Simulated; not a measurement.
# In_Si (−1) in a 126-atom cell of Si3N4 (P6_3/m), part 2 of 2

Wanted: the geometry of In_Si at charge −1 in Si3N4 (P6_3/m), and the states that it brings. We take a cell of 126 host atoms with 1 Si taken out and 1 In put in.

Plane-wave PAW DFT, PBEsol; relaxation and single points of a defect supercell at fixed charge in a uniform background.

So far: The starting structure; Geometry, PBEsol.

**3. Single point on the relaxed structure**

Level of this step: plane-wave PAW DFT, PBEsol; single point of a charged defect supercell on the structure relaxed with PBEsol; PAW set soft_1.

Defect states can disperse in a cell of this size, so the energy is taken again at a 2×2×2 shifted mesh, on the relaxed structure. This run also reports how far each state near the gap is spread.

The sampling is now a 2×2×2 shifted mesh.

Contents of qm1.point/input.yaml:

```yaml
crystal:
  checkpoint: "../qm1.relax.run"
  host: checkpoint
total_charge: -1
basis:
  ecutwfc: 420
  xc_grid: 2
hamiltonian:
  xc: pbesol
  pseudopotentials: { kind: paw, paw: { folder: soft_1 }, xc_functional: pbe }
kpoints:
  mp_grid: { grid: [2, 2, 2], shift: [0.5, 0.5, 0.5] }
scf:
  occupations: { method: fermi_dirac, width: 0.01 }
  max_iter: 60
output:
  forces: true
  eigenvalues: true
  charged_corrections:
    epsilon: [4.29, 4.29, 4.37]
    static_epsilon: [8.29, 8.29, 8.25]
    defect_position: [0.352834, 0.473222, 0.583333]
  eigenstates: { localisation: true }
  populations: true
  band_densities: [{ bands: [v1, v1] }, { bands: [c1, c1] }]
  write_density: true
  write_potential: true
  volumetric_format: npy
checkpoint:
  read: "../qm1.relax.run"
  write: "../qm1.point.run"
  compress: false
  write_wavefunctions: false
  write_every: 100000
```

Command:

```console
dft run input.yaml --threads 4 --pin off --max-ram 15073MiB --backend cpu --events-out ev --progress --plain --runs-dir out
```

Numbers of over 12 decimals in the logs are rounded to 6 here.

The program printed:

```text
[...]
crystal.checkpoint: the structure is that of <dir>, a `relax` run, at its step 7: its result, under pbesol at a charge of -1 e; 126 atoms read, 0 with a starting moment; crystal.structure_sha256 for this input is
[...]
Crystal: 126 atoms, lattice volume = 1318.628 Å³
Basis set: ecut = 420 eV, 25805 PW (Γ), exchange–correlation on 180×180×120 points (8 copies of the dense FFT grid, shifted against one another)
Bands: 419, of which v1, the nominal top of the filled ones, is band 293 counted from 1 (292 counted from 0)
Symmetry: 1 space group operations
[...]
k-points: 4 of 8 (time reversal used)
[...]
iter 1 solved again at ethr=3.50e-8 eV; its pass at ethr=3.10e-3 eV (dr2=2.05e-4 eV) is discarded
[...]
SCF iter   4: F=-65854.216199 eV  HF=-65854.216199 eV  |F-HF|=2.14e-8  |Δ(HF+E_count)|=   5.10e-8  Δρ=1.07e-6  dr2=2.42e-8  ethr=1.71e-11  ⟨swp⟩=13.8  Hψ=10952  notcnv=0
SCF 1 converged in 4 iterations: F = -65854.216199 eV  dr2 = 2.42e-8
[...]
SCF converged after 4 iterations
Free energy (F): -65854.216199 eV
[...]
Internal energy: -65854.216199 eV  (E = F + TS)
E sigma→0 (E₀):  -65854.216199 eV
Fermi energy:    10.470992 eV
[...]
--- Forces (eV/Å), atoms counted from 1 ---
  atom   1  Si    -0.00000393    -0.00111690    -0.00006372
  atom   2  Si     0.00041031    -0.00066828     0.00047642
  [... 41 atoms left out ...]
  atom  44  In     0.00070451    -0.00398373     0.00009726
  [... 7 atoms left out ...]
  atom  52  Si     0.00003191     0.00130656    -0.00034293
  [... 3 atoms left out ...]
  atom  56  Si     0.00198168     0.00015704    -0.00124485
  [... 5 atoms left out ...]
  atom  62  N     -0.00035719     0.00017800     0.00009937
  [... 4 atoms left out ...]
  atom  67  N      0.00124762    -0.00127268     0.00079169
  [... 3 atoms left out ...]
  atom  71  N      0.00064216    -0.00079377     0.00161374
  [... 11 atoms left out ...]
  atom  83  N     -0.00038218    -0.00115201    -0.00006504
  [... 2 atoms left out ...]
  atom  86  Si     0.00078067     0.00048384    -0.00028659
  [... 26 atoms left out ...]
  atom 113  N     -0.00056590    -0.00013022    -0.00226961
  [... 13 atoms left out ...]
  max |Σ_I F_I| component: 1.33e-5 eV/Å
[...]
F Makov-Payne    = n/a  (the rows are of the electrons' constant alone; dft place-levels tells what screens the charge)
[...]
--- Band table (eV) ---
[...]
[... further k-points left out ...]
--- Löwdin populations: 126 sites ---
  site symbol       q [e]
     0     Si      2.6471
     1     Si      2.6541
  [... 41 atoms left out ...]
    43     In     12.0208
  [... 7 atoms left out ...]
    51     Si      2.6488
  [... 3 atoms left out ...]
    55     Si      2.6503
  [... 5 atoms left out ...]
    61      N      5.9476
  [... 4 atoms left out ...]
    66      N      5.9362
  [... 3 atoms left out ...]
    70      N      5.9388
  [... 11 atoms left out ...]
    82      N      5.8935
  [... 2 atoms left out ...]
    85     Si      2.6541
  [... 26 atoms left out ...]
   112      N      5.9388
  [... 13 atoms left out ...]
  spilling = 0.013882 (of n_electrons = 586.000000)
--- Band densities, each state counted as filled ---
  window                                       electrons  max residual (eV)  cut levels
  bands: [v1, v1]                               2.000000             2.2e-9           0
  bands: [c1, c1]                               2.000000             1.1e-4           0
```

The job ended after 3.8 min (4 threads of Arm Neoverse V1, shared host; peak memory 8.9 GiB; 15 min of CPU time).

In the SCF lines HF is the Harris–Foulkes energy and dr2 the Hartree energy of the density residual, in eV; the loop may stop once dr2 is under the threshold and the program's other checks hold. Hψ counts applications of the Hamiltonian.

Under PBEsol at a 2×2×2 shifted mesh the largest force component on this structure is 0.00 eV/Å.

States next to the filling edge at the first k-point, on the run's own zero (eigenstates.tsv). The participation number counts the atoms that a state is spread over, of 126; bands count from 0.

| spin | band | energy (eV) | occupation | participation | largest share on | share |
| --- | --- | --- | --- | --- | --- | --- |
| both | 287 | 7.768 | 2.00 | 39.1 | N106 | 0.08 |
| both | 288 | 7.818 | 2.00 | 44.2 | N103 | 0.06 |
| both | 289 | 7.875 | 2.00 | 41.5 | N71 | 0.08 |
| both | 290 | 7.936 | 2.00 | 43.5 | N66 | 0.06 |
| both | 291 | 8.050 | 2.00 | 24.4 | N67 | 0.15 |
| both | 292 | 8.168 | 2.00 | 6.4 | N62 | 0.35 |
| both | 293 | 12.745 | 0.00 | 95.0 | Si4 | 0.02 |
| both | 294 | 12.812 | 0.00 | 108.1 | Si53 | 0.02 |
| both | 295 | 12.847 | 0.00 | 98.5 | Si13 | 0.03 |
| both | 296 | 13.009 | 0.00 | 81.0 | Si51 | 0.03 |
| both | 297 | 13.040 | 0.00 | 80.8 | Si56 | 0.03 |

Under PBEsol at the first k-point of a 2×2×2 shifted mesh, the highest filled state is spread over 6 of 126 atoms, and the lowest empty one, 4.58 eV above it, is spread over 95 of 126 atoms.

Valence electrons by atom (Löwdin), nearest atoms first, with the excess over far atoms of the same element, which can also hold differences between inequivalent host sites (the log counts sites from 0):

| atom | distance from the centre (Å) | electrons | excess |
| --- | --- | --- | --- |
| In44 | 0.08 | 12.021 | - |
| N67 | 1.96 | 5.936 | 0.027 |
| N113 | 2.03 | 5.939 | 0.029 |
| N71 | 2.03 | 5.939 | 0.029 |
| N62 | 2.04 | 5.948 | 0.038 |
| Si86 | 2.94 | 2.654 | 0.007 |
| Si2 | 2.94 | 2.654 | 0.007 |
| N83 | 3.06 | 5.894 | -0.016 |

Smooth density of the highest filled band in the ab plane at fractional z = 0.583, through the centre, with atoms of Si and In and N within 0.45 Å of it.

Ten steps, logarithmic in the rise over the least value, from '0' (0.00 Å⁻³) to '9' (0.24 Å⁻³), each cell a mean:
```
0000000000000000000000000000000000000
0000000000000000000000000000000000000
0000000000000000000000000000000000000
0000000000000000000000000000000001100
0000000011000000000001110000000011100
0000000001100000001212100000000121000
0000000000000000012310000000000100000
1000000000000000001000000000000000000
0000000000000000000000000000000000000
0000000000000000000000000000000000000
0000000011100000000000000000000000000
0000001233101220000001000000000000000
0000001442002320000022110000000001100
0000024410002200000012210000001212100
0000133200001111000001000000001100000
0000010000146641100000000000000000000
0000000001479731100000000000000000000
0000000012455310000000000000000000000
0000000111111000000000000000000000000
0000000000000000000011100000000001100
0000000000000000000122000000000022210
0000001110000000000110000000000012310
0000001110000000000100000000000001100
0000000000000000000000001100000000000
```
Columns run along a (13.2 Å), rows up along b (13.2 Å). Atoms in or near the plane, at fractional coordinates: Si at (0.02, 0.81), In at (0.36, 0.47), Si at (0.68, 0.14), Si at (0.19, 0.20), Si at (0.53, 0.88), Si at (0.86, 0.55), Si at (0.12, 0.65), Si at (0.46, 0.31), Si at (0.79, 0.98), N at (0.00, 0.67), N at (0.33, 0.31), N at (0.67, 0.00), N at (0.20, 0.45), N at (0.54, 0.12) and more.

Smooth density of the lowest empty band in the ab plane at fractional z = 0.583, through the centre, with atoms of Si and In and N within 0.45 Å of it.

Ten steps, logarithmic in the rise over the least value, from '0' (0.03 × 1e-3 Å⁻³) to '9' (9.84 × 1e-3 Å⁻³), each cell a mean:
```
1233236888644556554444444655556764210
2442267887666776544443223555434432211
6652367765567765323333123455555313422
7752345434334431466422113567887468736
6533321478741024665233225689997599567
5333212556532234543564246789974552576
4433344433222233323442356677642312443
7422456654212222101123333333444300147
6543367653211222100233335677765311356
5554145431112333101233568999763223334
4554211111134543100123579998634556543
4565531343244433200135546764467666423
5666534663343233200479973213576555433
5565436642443321232469862123443577634
4443123212432223577643210012225775444
1344321001135545778874200011123467753
4565431233457643567864200121036788742
7776413454457666534432112342157887545
7764235554245778764212225664256665346
5533566664146789986366357763355434434
1135776653257899985896477633332247874
1245545553357899966973676433222347863
1223468853445787635524554554345434421
1123455567642455433223346763466664311
```
Columns run along a (13.2 Å), rows up along b (13.2 Å). Atoms in or near the plane, at fractional coordinates: Si at (0.02, 0.81), In at (0.36, 0.47), Si at (0.68, 0.14), Si at (0.19, 0.20), Si at (0.53, 0.88), Si at (0.86, 0.55), Si at (0.12, 0.65), Si at (0.46, 0.31), Si at (0.79, 0.98), N at (0.00, 0.67), N at (0.33, 0.31), N at (0.67, 0.00), N at (0.20, 0.45), N at (0.54, 0.12) and more.

Electrostatic potential energy in the ab plane at fractional z = 0.583, through the centre, with atoms of Si and In and N within 0.45 Å of it. With pseudopotentials it is smooth inside the atoms' cores, unlike the true potential.

Values in eV, 13 rows by 16 columns, each cell a mean:
```
 13  11  10  10  12  12  11  10  -3  -7 -15 -11 -18  -7  11  13
 -6  -4  10  12   8   8   9  -8 -16 -10  10   6   5  10   7   8
-16  -7  10 -13 -22  10  10  -1 -17 -11  12  12   9  -8 -29 -15
-16   2  -7  -9   7  13  13   9 -19  -1  12  12  11   4   4  -5
-20 -18 -18   5  13  13  13  11   9  11  13  13  12   9   3 -19
  5  -8   4  12  13   7  -1   7  11  12  10  10   6 -14 -20   5
 12  10   4 -16   0 -23 -25   4   6 -17   4  10   0 -17 -11  10
 12  11  -8 -10  -3 -18  -2   7 -10 -12  12  13  11 -17 -22  11
 13  13  13  11   3 -23  -9 -16 -10  11  13  13  12   5   8  13
 11  11   1 -14 -10 -10 -13 -13   6  13  13  10   9  10  12  12
  9   6 -20 -14   6  11   8   9   5   0  -5 -18   1  12   3   0
 12   9  -6 -25   5  12  11   6 -27 -14 -20 -12   7   3 -29  -1
 13  13  -3  -8  10  13  12  11   8   8 -17 -15 -10 -15   6  13
```
Columns run along a (13.2 Å; values clipped at the 3rd and 97th percentile), rows up along b (13.2 Å). Atoms in or near the plane, at fractional coordinates: Si at (0.02, 0.81), In at (0.36, 0.47), Si at (0.68, 0.14), Si at (0.19, 0.20), Si at (0.53, 0.88), Si at (0.86, 0.55), Si at (0.12, 0.65), Si at (0.46, 0.31), Si at (0.79, 0.98), N at (0.00, 0.67), N at (0.33, 0.31), N at (0.67, 0.00), N at (0.20, 0.45), N at (0.54, 0.12) and more.

From the caveats of place-levels on the PBEsol run of this state at a 2×2×2 shifted mesh, each cut to its opening words:

- charge −1: it parts from the run at its places by a charge that spreads by about 3.1 Å along one vector (1.5 Å or more is wide), by its potential at epsilon [4.29, 4.29, [...]

**4. Outcome**

| Quantity | Value |
| --- | --- |
| charge | −1 |
| total moment | none, the run has no spin polarisation |
| energy gained in the first finished relaxation of this state as set up | 10.97 eV, from the randomly displaced start |
| largest displacement from the ideal sites | 0.30 Å |
| neighbours of In44 | N 2.00, N 2.00, N 2.02, N 2.03, Si 2.94, Si 2.94, N 2.99 Å |
| move of In44 off its site | 0.08 Å |
| highest filled state at the first k-point | spread over 6 of 126 atoms |
| lowest empty state at the first k-point | 4.58 eV above it, spread over 95 of 126 atoms |

What this shows: At charge −1 the cell relaxes by 10.97 eV from its start (a figure that depends in part on that start) in its first finished relaxation; after the last one (PBEsol) atoms stand up to 0.30 Å from the ideal sites; at the first k-point the highest filled state is spread over 6 of 126 atoms and the lowest empty one lies 4.58 eV above it. place-levels (PBEsol) holds charge −1 at 0 μB, and puts (0/−1) at 0.11 eV above the valence top, with a gap of 4.19 eV. The energy fell by 10.967 eV from the randomly displaced start; against the sites as typed, N62 ends farthest off, by 0.30 Å, once the mean shift is taken out. Against a neutral run at the same places, place-levels reads the difference in charge as wide (3.05 Å where it is widest against the cell, wide from 1.51 Å); the carrier so read can be that of either run. Keep in mind: the images are only 8.7 Å apart; PBEsol makes the gap too small and tends to spread out bound carriers; spin–orbit coupling, which can matter with heavy atoms, is left out.

[Logs are printed without paths, hosts, clocks, repeated set-up lines and the standing remarks that a program may print on its own settings, such as how far it seeks lower states.]

[Hosts, paths, dates, database ids (printed as entryN), source tags and the programs' standing remarks are cut or masked in the printed files.]

[A defect's name tells the site on which it was built; relaxed atoms can leave that site.]

[For some hosts the program warned that the k-mesh of the response run may be too coarse for force constants and the static dielectric constant; such warnings are not shown here.]
